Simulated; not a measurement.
## Effective band structure of OsSi with a Os vacancy

Aim: the bands of OsSi with a Os vacancy unfolded onto the small cell's zone, to see what the defect does to them. Spin–orbit coupling is left out of the bands throughout.

Main program and level: unnamed code; DFT, PBEsol, plane-wave PAW, default files, scalar-relativistic.

**1. The host crystal**

It takes space group Pm-3m (No. 221, cubic). Conventional cell: a = 2.938 Å, b = 2.938 Å, c = 2.938 Å, α = 90.00°, β = 90.00°, γ = 90.00°. Nearest to Os lie 8 Si at 2.54 Å. Nearest to Si lie 8 Os at 2.54 Å. Farther neighbours are not listed.

**2. The host crystal**

The perfect host is the reference for the supercell.

input.yaml

```yaml
crystal:
  lattice:
    - [2.937789, 0.0, 0.0]
    - [0.0, 2.937789, 0.0]
    - [0.0, 0.0, 2.937789]
  atoms:
    - { symbol: Os, position: [0.0, 0.0, 0.0] }
    - { symbol: Si, position: [0.5, 0.5, 0.5] }
kpoints:
  mp_grid: { grid: [8, 8, 8] }
scf:
  occupations: { method: fermi_dirac, width: 0.05 }
  n_extra_bands: 4
hamiltonian:
  xc: pbesol
  pseudopotentials: { kind: paw }
output:
  forces: true
  stress: true
```

Launch:

```console
> dft run input.yaml --threads 4 --pin off --max-ram 10240MiB --backend cpu --events-out ev --progress --plain --runs-dir out
```

Numbers of over 12 decimals in the logs are rounded to 6 here.

Log:

```text
scf.n_extra_bands = 4 over 10 filled bands (N_el = 20.0): the run solves 14 bands
Engine: dft, x86_64-unknown-linux-gnu
Pseudopotentials: kind: paw
Pseudopotential: Os, paw, valence charge 16, recommended cutoff 420 eV (normal), Os.paw
Pseudopotential: Si, paw, valence charge 4, recommended cutoff 420 eV (normal), Si.paw
Functional definition: PBEsol
  exchange = pbesol_x
  correlation = pbesol_c
Crystal: 2 atoms, lattice volume = 25.355 Å³
Basis set: ecut = 420 eV, 485 PW (Γ), exchange–correlation on 40×40×40 points (8 copies of the dense FFT grid, shifted against one another)
Bands: 14, of which v1, the nominal top of the filled ones, is band 10 counted from 1 (9 counted from 0)
Symmetry: 48 space group operations
Space group: Pm-3m (ITA 221), of the structure as read, at distance tolerance 2.9e-5 Å
k-points: 35 of 512
Non-local potential: Os, projectors of the file, l = 0: 3, l = 1: 2, l = 2: 2, l = 3: 1
Non-local potential: Si, projectors of the file, l = 0: 2, l = 1: 2, l = 2: 2
PAW form: soft (Blöchl's): semilocal exchange-correlation on the pseudo side does not see the compensation charge
PAW frozen core: Os, regenerated for the run's functional, and the local potential with it (the file was generated under x = pbe(κ = 0.804, μ = 0.219515), c = pbe(β = 0.066725))
PAW frozen core: Si, regenerated for the run's functional, and the local potential with it (the file was generated under x = pbe(κ = 0.804, μ = 0.219515), c = pbe(β = 0.066725))
PAW one-centre angular grid: Os, 590 points (default); XC on 64 Gauss nodes
PAW one-centre angular grid: Si, 110 points (default); XC on 64 Gauss nodes
Initial density: superposition of atomic densities (neutral atoms: chi_scale 0, normalization atom), corrected by the library's trained network
Initial wavefunctions: pseudopotential atomic-orbital guess
Functional: x = pbesol(κ = 0.804, μ = 0.123457), c = pbesol(β = 0.046)
SCF iter   1: F=—  HF=-11873.393634 eV  |F-HF|=—  |Δ(HF+E_count)|=         —  Δρ=9.33e-3  dr2=3.04e-2  ethr=1.77e-3  ⟨swp⟩=5.0  Hψ=2591  notcnv=0
preconditioner: auto → none  [metal: Δε(μ)=0.096 eV  Ē_g=9.417 eV  σ=0.050 eV  W_gap=0.38  n_scr=6 (ndim 8)  ℏωp=25.5 eV  f_vac=0.000  D(μ)=0.34/eV (n_scr^D=0)  sad-step TF]
SCF iter   2: F=—  HF=-11873.390119 eV  |F-HF|=—  |Δ(HF+E_count)|=   3.51e-3  Δρ=6.26e-3  dr2=1.48e-2  ethr=1.52e-4  ⟨swp⟩=1.0  Hψ=770  notcnv=0
SCF iter   3: F=—  HF=-11873.386566 eV  |F-HF|=—  |Δ(HF+E_count)|=   3.55e-3  Δρ=5.26e-4  dr2=3.18e-5  ethr=7.42e-5  ⟨swp⟩=2.1  Hψ=668  notcnv=0
SCF iter   4: F=—  HF=-11873.386549 eV  |F-HF|=—  |Δ(HF+E_count)|=   1.63e-5  Δρ=9.48e-5  dr2=5.66e-7  ethr=1.59e-7  ⟨swp⟩=2.1  Hψ=701  notcnv=0
iter 5 did not close the SCF: its close was put off for the readings that it lacked (scf_convergence_deferred on its scf_iter line)
SCF iter   5: F=-11873.386550 eV  HF=-11873.386550 eV  |F-HF|=5.89e-10  |Δ(HF+E_count)|=   3.00e-7  Δρ=4.98e-6  dr2=1.41e-9  ethr=2.83e-9  ⟨swp⟩=2.4  Hψ=842  notcnv=0
SCF iter   6: F=-11873.386550 eV  HF=-11873.386550 eV  |F-HF|=3.64e-12  |Δ(HF+E_count)|=  4.37e-10  Δρ=3.43e-7  dr2=1.48e-11  ethr=7.05e-12  ⟨swp⟩=1.1  Hψ=1442  notcnv=0
SCF 1 converged in 6 iterations: F = -11873.386550 eV  dr2 = 1.48e-11
  greatest PAW one-centre occupation: 1.000 electrons in one spin orbital (limit 2), on the Os atom at site 0 (counted from 0), in its partial waves of l = 0
SCF converged after 6 iterations
Free energy (F): -11873.386550 eV
Harris-Foulkes:  -11873.386550 eV  (|F-HF|=3.64e-12)
Internal energy: -11873.384391 eV  (E = F + TS)
E sigma→0 (E₀):  -11873.385470 eV
Entropy (-TS):   -0.002159 eV (-1.079 meV/atom)
Fermi energy:    20.727175 eV
--- Per-component energies (eV) ---
  E_band       = -92.617999
  E_kinetic    = 612.170549
  E_local      = -1151.381854  (includes V_loc(G=0)·N_el)
  E_nonlocal   = 25.260155
  E_hartree    = 486.073074
  E_xc         = -323.459779
  E_vxc        = -335.299298  (∫ρ·V_xc dr)
  E_paw        = -9379.397177  (= ΣΔE_a)
  E_vpaw       = -215.513694  (= ΣTr[D̂ρ^β])
  E_aug_tail   = -0.000080  (compensation charges beyond the density's cutoff)
  E_ewald      = -2142.928773
  E_core_change = 0.279494  (= ΣΔE_core)
  E_smearing   = -0.002159  (= −TS)
  E_closure    = -0.000000  (closes the sum)
  Σ components = -11873.386550   (vs F -11873.386550, Δ=0.00e0)
--- Forces (eV/Å), atoms counted from 1 ---
  atom   1  Os    -0.00000000     0.00000000    -0.00000000
  atom   2  Si     0.00000000     0.00000000     0.00000000
  max |Σ_I F_I| component: 2.55e-30 eV/Å
--- Stress (GPa, compression-positive) ---
       -1.709318       0.000000       0.000000
        0.000000      -1.709318       0.000000
        0.000000       0.000000      -1.709318
  P = ⅓ Tr σ = -1.7093 GPa (-17.093 kbar)
```

The job ended after 0.45 s (4 threads of Intel Xeon at 2.60GHz (Ice Lake), shared host; peak memory 0.35 GiB; 1 s of CPU time).

In the SCF lines HF is the Harris–Foulkes energy and dr2 the Hartree energy of the density residual, in eV; the loop may stop once dr2 is under the threshold and the program's other checks hold. Hψ counts applications of the Hamiltonian.

Numbers from this step:

- free energy: -11873.3865 eV
- energy at zero smearing: -11873.3855 eV
- smearing term TS: 0.002159 eV
- Fermi energy: 20.73 eV
- symmetry operations: 48
- pressure: -1.709 GPa

At -1.7 GPa the cell is away from the equilibrium volume of this level: left free, it would shrink.

**3. Relaxation**

System of this step: Si8Os7. The cell holds 15 atoms: 7 Os and 8 Si. Cell: a = 5.876 Å, b = 5.876 Å, c = 5.876 Å, α = 90.0°, β = 90.0°, γ = 90.0°. It derives from SiOs. How the cell was made: vacancy; removed: Os. Nearest the centre at fractional (0.000, 0.000, 0.000): Si8 at 2.54 Å, Si15 at 2.54 Å, Si14 at 2.54 Å, Si13 at 2.54 Å, Si12 at 2.54 Å, Si11 at 2.54 Å, Si10 at 2.54 Å, Si9 at 2.54 Å.

Atoms near a foreign or missing neighbour move off the ideal sites, so they are relaxed first.

input.yaml

```yaml
crystal:
  lattice:
    - [5.875578, 0.0, 0.0]
    - [0.0, 5.875578, 0.0]
    - [0.0, 0.0, 5.875578]
  atoms:
    - { symbol: Os, position: [0.0, 0.0, 0.5] }
    - { symbol: Os, position: [0.0, 0.5, 0.0] }
    - { symbol: Os, position: [0.0, 0.5, 0.5] }
    - { symbol: Os, position: [0.5, 0.0, 0.0] }
    - { symbol: Os, position: [0.5, 0.0, 0.5] }
    - { symbol: Os, position: [0.5, 0.5, 0.0] }
    - { symbol: Os, position: [0.5, 0.5, 0.5] }
    - { symbol: Si, position: [0.25, 0.25, 0.25] }
    - { symbol: Si, position: [0.25, 0.25, 0.75] }
    - { symbol: Si, position: [0.25, 0.75, 0.25] }
    - { symbol: Si, position: [0.25, 0.75, 0.75] }
    - { symbol: Si, position: [0.75, 0.25, 0.25] }
    - { symbol: Si, position: [0.75, 0.25, 0.75] }
    - { symbol: Si, position: [0.75, 0.75, 0.25] }
    - { symbol: Si, position: [0.75, 0.75, 0.75] }
kpoints:
  mp_grid: { grid: [6, 6, 6] }
scf:
  occupations: { method: fermi_dirac, width: 0.05 }
  n_extra_bands: 17
hamiltonian:
  xc: pbesol
  pseudopotentials: { kind: paw }
output:
  forces: true
relax:
  f_tol: 0.04
  max_steps: 40
```

Log:

```text
[...]
Crystal: 15 atoms, lattice volume = 202.839 Å³
Basis set: ecut = 420 eV, 3911 PW (Γ), exchange–correlation on 80×80×80 points (8 copies of the dense FFT grid, shifted against one another)
Bands: 89, of which v1, the nominal top of the filled ones, is band 72 counted from 1 (71 counted from 0)
Symmetry: 48 space group operations
[...]
k-points: 20 of 216
[...]
SCF iter   1: F=—  HF=-83733.849925 eV  |F-HF|=—  |Δ(HF+E_count)|=         —  Δρ=8.53e-3  dr2=3.49e-1  ethr=1.77e-3  ⟨swp⟩=8.0  Hψ=7396  notcnv=0  defer=23
[...]
SCF iter   6: F=-83733.772875 eV  HF=-83733.772874 eV  |F-HF|=1.24e-7  |Δ(HF+E_count)|=   1.43e-5  Δρ=4.91e-5  dr2=9.95e-6  ethr=2.78e-8  ⟨swp⟩=3.0  Hψ=6318  notcnv=0
SCF 1 converged in 6 iterations: F = -83733.772875 eV  dr2 = 9.95e-6
[...]
relax step   1: F+E_penalty+E_count = -83733.77287452 eV  Δ(F+E_penalty+E_count) = +0.000e0 eV  max|allowed force component| = 2.699e-1 eV/Å  Δτ_max = 0.0000 Å  (6 SCF iters, dr2 threshold 4.00e-5 eV, accepted)
[...]
iter 1 solved again at ethr=4.19e-6 eV; its pass at ethr=3.10e-3 eV (dr2=6.04e-3 eV) is discarded
[...]
SCF iter   6: F=-83733.816952 eV  HF=-83733.816952 eV  |F-HF|=5.06e-8  |Δ(HF+E_count)|=   3.89e-7  Δρ=5.09e-6  dr2=8.48e-8  ethr=2.32e-9  ⟨swp⟩=2.5  Hψ=5560  notcnv=0
SCF 2 converged in 6 iterations: F = -83733.816952 eV  dr2 = 8.48e-8
[...]
relax step   2: F+E_penalty+E_count = -83733.81695228 eV  Δ(F+E_penalty+E_count) = -4.408e-2 eV  max|allowed force component| = 8.894e-2 eV/Å  Δτ_max = 0.0364 Å  (6 SCF iters, dr2 threshold 4.55e-6 eV, accepted)
SCF iter   1: F=—  HF=-83733.822949 eV  |F-HF|=—  |Δ(HF+E_count)|=         —  Δρ=5.48e-4  dr2=3.43e-4  ethr=2.60e-6  ⟨swp⟩=3.2  Hψ=4416  notcnv=0  defer=153
[...]
SCF iter   6: F=-83733.822786 eV  HF=-83733.822786 eV  |F-HF|=1.56e-9  |Δ(HF+E_count)|=   8.51e-9  Δρ=8.55e-7  dr2=2.38e-9  ethr=6.94e-11  ⟨swp⟩=4.1  Hψ=5023  notcnv=0
SCF 3 converged in 6 iterations: F = -83733.822786 eV  dr2 = 2.38e-9
relax step   3: F+E_penalty+E_count = -83733.82278575 eV  Δ(F+E_penalty+E_count) = -5.833e-3 eV  max|allowed force component| = 9.250e-4 eV/Å  Δτ_max = 0.0093 Å  (6 SCF iters, accepted)
SCF converged after 6 iterations
Free energy (F): -83733.822786 eV
[...]
Internal energy: -83733.773158 eV  (E = F + TS)
E sigma→0 (E₀):  -83733.797972 eV
Entropy (-TS):   -0.049627 eV (-3.308 meV/atom)
Fermi energy:    18.711107 eV
[...]
--- Forces (eV/Å), atoms counted from 1 ---
  atom   1  Os     0.00000000    -0.00000000    -0.00000000
  atom   2  Os     0.00000000    -0.00000000    -0.00000000
  atom   3  Os     0.00000000     0.00000000    -0.00000000
  atom   4  Os     0.00000000    -0.00000000     0.00000000
  atom   5  Os     0.00000000    -0.00000000     0.00000000
  atom   6  Os     0.00000000    -0.00000000     0.00000000
  atom   7  Os     0.00000000     0.00000000     0.00000000
  atom   8  Si     0.00092504     0.00092504     0.00092504
  atom   9  Si     0.00092504     0.00092504    -0.00092504
  atom  10  Si     0.00092504    -0.00092504     0.00092504
  atom  11  Si     0.00092504    -0.00092504    -0.00092504
  atom  12  Si    -0.00092504     0.00092504     0.00092504
  atom  13  Si    -0.00092504     0.00092504    -0.00092504
  atom  14  Si    -0.00092504    -0.00092504     0.00092504
  atom  15  Si    -0.00092504    -0.00092504    -0.00092504
  max |Σ_I F_I| component: 5.80e-17 eV/Å
--- Relaxed structure (3 steps of the walk, 3 accepted, 0 SCFs on fresh bases) ---
  F+E_penalty+E_count = -83733.82278575 eV   max|allowed force component| = 9.250e-4 eV/Å
  atoms:
    - { symbol: Os, position: [0, 0, 0.5] }
    - { symbol: Os, position: [0, 0.5, 0] }
    - { symbol: Os, position: [0, 0.5, 0.5] }
    - { symbol: Os, position: [0.5, 0, 0] }
    - { symbol: Os, position: [0.5, 0, 0.5] }
    - { symbol: Os, position: [0.5, 0.5, 0] }
    - { symbol: Os, position: [0.5, 0.5, 0.5] }
    - { symbol: Si, position: [0.247342, 0.247342, 0.247342] }
    - { symbol: Si, position: [0.247342, 0.247342, 0.752658] }
    - { symbol: Si, position: [0.247342, 0.752658, 0.247342] }
    - { symbol: Si, position: [0.247342, 0.752658, 0.752658] }
    - { symbol: Si, position: [0.752658, 0.247342, 0.247342] }
    - { symbol: Si, position: [0.752658, 0.247342, 0.752658] }
    - { symbol: Si, position: [0.752658, 0.752658, 0.247342] }
    - { symbol: Si, position: [0.752658, 0.752658, 0.752658] }
```

Run time: 10 s. Hardware: 4 threads; peak memory 0.89 GiB; 39 s of CPU time.

Relaxation path:

| step | energy less that of the first step (eV) | largest force component (eV/Å) |
| --- | --- | --- |
| 1 | 0.0000 | 0.2699 |
| 2 | -0.0441 | 0.0889 |
| 3 | -0.0499 | 0.0009 |

The run keeps the 48 symmetry operations that it works with, so distortions that break them were not tested.

The atoms that moved most (Å):

| atom | dx | dy | dz | length |
| --- | --- | --- | --- | --- |
| Si8 | -0.016 | -0.016 | -0.016 | 0.027 |
| Si12 | 0.016 | -0.016 | -0.016 | 0.027 |
| Si10 | -0.016 | 0.016 | -0.016 | 0.027 |
| Si9 | -0.016 | -0.016 | 0.016 | 0.027 |
| Si11 | -0.016 | 0.016 | 0.016 | 0.027 |
| Si13 | 0.016 | -0.016 | 0.016 | 0.027 |
| Si14 | 0.016 | 0.016 | -0.016 | 0.027 |
| Si15 | 0.016 | 0.016 | 0.016 | 0.027 |

Numbers from this step:

| Quantity | Value |
| --- | --- |
| free energy | -83733.8228 eV |
| energy at zero smearing | -83733.7980 eV |
| smearing term TS | 0.04963 eV |
| Fermi energy | 18.71 eV |

The relaxation ends 3.3 meV an atom lower, with a largest force component of 9.3e-4 eV/Å.

[end of part 1 of 2]

[Logs are printed without paths, hosts, clocks, repeated set-up lines and the standing remarks that a program may print on its own settings, such as how far it seeks lower states.]

[Hosts, paths, dates, database ids (printed as entryN), source tags and the programs' standing remarks are cut or masked in the printed files.]

[Maps of the electrostatic potential energy from the program leave out the sawtooth potential of an applied field or a dipole correction, so their vacuum need not be flat; work functions include it.]
